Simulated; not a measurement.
# Cu2O (Cuprite): which magnetic order is lowest

Aim: find out whether Cu2O (Cuprite) carries moments, and which collinear order costs least.

Calculated with an electronic-structure code; PBE with U = 6 eV on Cu d; plane-wave spin-polarised DFT, collinear, PAW, self-consistent single point; PAW set soft_1.

This is a report of a sequence of runs, with most program output left out.

The database entry behind the starting cell differs from later determinations by our own check (0.1 to 0.3 % short, probably kX units), so it need not match the best structure at ambient conditions.

**1. The starting structure**

It takes space group Pn-3m (No. 224, cubic). Conventional cell: a = 4.260 Å, b = 4.260 Å, c = 4.260 Å, α = 90.00°, β = 90.00°, γ = 90.00°. Cu has 2 O at 1.84 Å nearest. Nearest to O lie 4 Cu at 1.84 Å. Farther neighbours and most contacts between anions are not listed.

**2. Order 1, typed as ferro ++++**

The density is converged from the given moments; the state reached depends on that start.

All moments start parallel, the simplest order.

The input, input.yaml:

```yaml
crystal:
  lattice:
    - [4.26, 0.0, 0.0]
    - [0.0, 4.26, 0.0]
    - [0.0, 0.0, 4.26]
  atoms:
    - { symbol: Cu, position: [0.25, 0.25, 0.25], spin: 1.0 }
    - { symbol: Cu, position: [0.25, 0.75, 0.75], spin: 1.0 }
    - { symbol: Cu, position: [0.75, 0.75, 0.25], spin: 1.0 }
    - { symbol: Cu, position: [0.75, 0.25, 0.75], spin: 1.0 }
    - { symbol: O, position: [0.0, 0.0, 0.0] }
    - { symbol: O, position: [0.5, 0.5, 0.5] }
magnetization:
  spin_polarized: true
kpoints:
  mp_grid: { grid: [6, 6, 6] }
hamiltonian:
  xc: pbe
  hubbard:
    sites: [{ species: Cu, l: d, u_eff: 6.0 }]
    projectors: ortho-atomic
  pseudopotentials: { kind: paw, paw: { folder: soft_1 } }
scf:
  occupations: { method: fermi_dirac, width: 0.05 }
checkpoint:
  write: ground.run
  compress: false
  write_wavefunctions: false
  write_every: 100000
```

Started as:

```console
> dft run input.yaml --threads 4 --pin off --max-ram 15360MiB --backend cpu --events-out ev --progress --plain --runs-dir out
```

Elapsed: 4.7 s, on 4 threads of Arm Neoverse V2, shared host; peak memory 0.5 GiB.

The site moment vanishes on all atoms.

The run ends non-magnetic by the rule used here (no moment over 0.15 μB; the largest is 0.000).

**3. Start 2: antiferro ++−−**

Opposed moments come next; the k mesh has the same density, so that energies compare.

Changes to input.yaml since step 2:

```diff
@@ -8,4 +8,4 @@
     - { symbol: Cu, position: [0.25, 0.75, 0.75], spin: 1.0 }
-    - { symbol: Cu, position: [0.75, 0.75, 0.25], spin: 1.0 }
-    - { symbol: Cu, position: [0.75, 0.25, 0.75], spin: 1.0 }
+    - { symbol: Cu, position: [0.75, 0.75, 0.25], spin: -1.0 }
+    - { symbol: Cu, position: [0.75, 0.25, 0.75], spin: -1.0 }
     - { symbol: O, position: [0.0, 0.0, 0.0] }
```

The job ended after 10 s (4 threads; peak memory 0.68 GiB).

The site moment vanishes on all atoms.

The run ends non-magnetic by the rule used here (no moment over 0.15 μB; the largest is 0.000).

**4. Order 3, typed as antiferro q=(0,0,1/2) +−+−+−+−**

Wavevectors q are in fractions of the reciprocal vectors of the first cell as typed.

This order needs a doubled cell of 12 atoms.

input.yaml, the sections that differ from step 3:

```yaml
crystal:
  lattice:
    - [4.26, 0.0, 0.0]
    - [0.0, 4.26, 0.0]
    - [0.0, 0.0, 8.52]
  atoms:
    - { symbol: Cu, position: [0.25, 0.25, 0.125], spin: 1.0 }
    - { symbol: Cu, position: [0.25, 0.25, 0.625], spin: -1.0 }
    - { symbol: Cu, position: [0.25, 0.75, 0.375], spin: 1.0 }
    - { symbol: Cu, position: [0.25, 0.75, 0.875], spin: -1.0 }
    - { symbol: Cu, position: [0.75, 0.75, 0.125], spin: 1.0 }
    - { symbol: Cu, position: [0.75, 0.75, 0.625], spin: -1.0 }
    - { symbol: Cu, position: [0.75, 0.25, 0.375], spin: 1.0 }
    - { symbol: Cu, position: [0.75, 0.25, 0.875], spin: -1.0 }
    - { symbol: O, position: [0.0, 0.0, 0.0] }
    - { symbol: O, position: [0.0, 0.0, 0.5] }
    - { symbol: O, position: [0.5, 0.5, 0.25] }
    - { symbol: O, position: [0.5, 0.5, 0.75] }
kpoints:
  mp_grid: { grid: [6, 6, 3] }
# magnetization, hamiltonian, scf, checkpoint: as in step 3
```

Run time: 17 s. Hardware: 4 threads; peak memory 0.94 GiB; 63 s of CPU time.

The site moment vanishes on all atoms.

The run ends non-magnetic by the rule used here (no moment over 0.15 μB; the largest is 0.000).

**5. Run 4 (antiferro q=(0,0,1/2) +−+−+−−+)**

This order needs a doubled cell of 12 atoms.

Changes to input.yaml since step 4:

```diff
@@ -12,4 +12,4 @@
     - { symbol: Cu, position: [0.75, 0.75, 0.625], spin: -1.0 }
-    - { symbol: Cu, position: [0.75, 0.25, 0.375], spin: 1.0 }
-    - { symbol: Cu, position: [0.75, 0.25, 0.875], spin: -1.0 }
+    - { symbol: Cu, position: [0.75, 0.25, 0.375], spin: -1.0 }
+    - { symbol: Cu, position: [0.75, 0.25, 0.875], spin: 1.0 }
     - { symbol: O, position: [0.0, 0.0, 0.0] }
```

Run time: 22 s. Hardware: 4 threads; peak memory 1.1 GiB.

The run ends non-magnetic by the rule used here (no moment over 0.15 μB; the largest is 0.000).

**6. Results**

```
lowest state found        : non-magnetic
starts that kept a moment : 0 of 4
```

What this shows: None of the 4 starts keeps a moment, so these runs find no magnetism at this level; orders in larger cells may still exist. The runs' energies spread over under 0.001 meV an atom.

Caveats: Only 1 distinct collinear end states were compared; further patterns, canted and longer-period orders are not in the ranking. The cell is a database entry; whether it is the phase that this substance takes at low temperature was not checked, so the results belong to this structure alone.

[Logs and program files are shortened in this print: banners, set-up blocks, solver, clock and traceback lines can be left out without a mark of their own.]

[Logs are printed without paths, hosts, clocks, repeated set-up lines and the standing remarks that a program may print on its own settings, such as how far it seeks lower states.]

[Hosts, paths, dates, database ids (printed as entryN), source tags and the programs' standing remarks are cut or masked in the printed files.]

[Where a cell is said to come from a database of computed structures, the database is the Materials Project.]
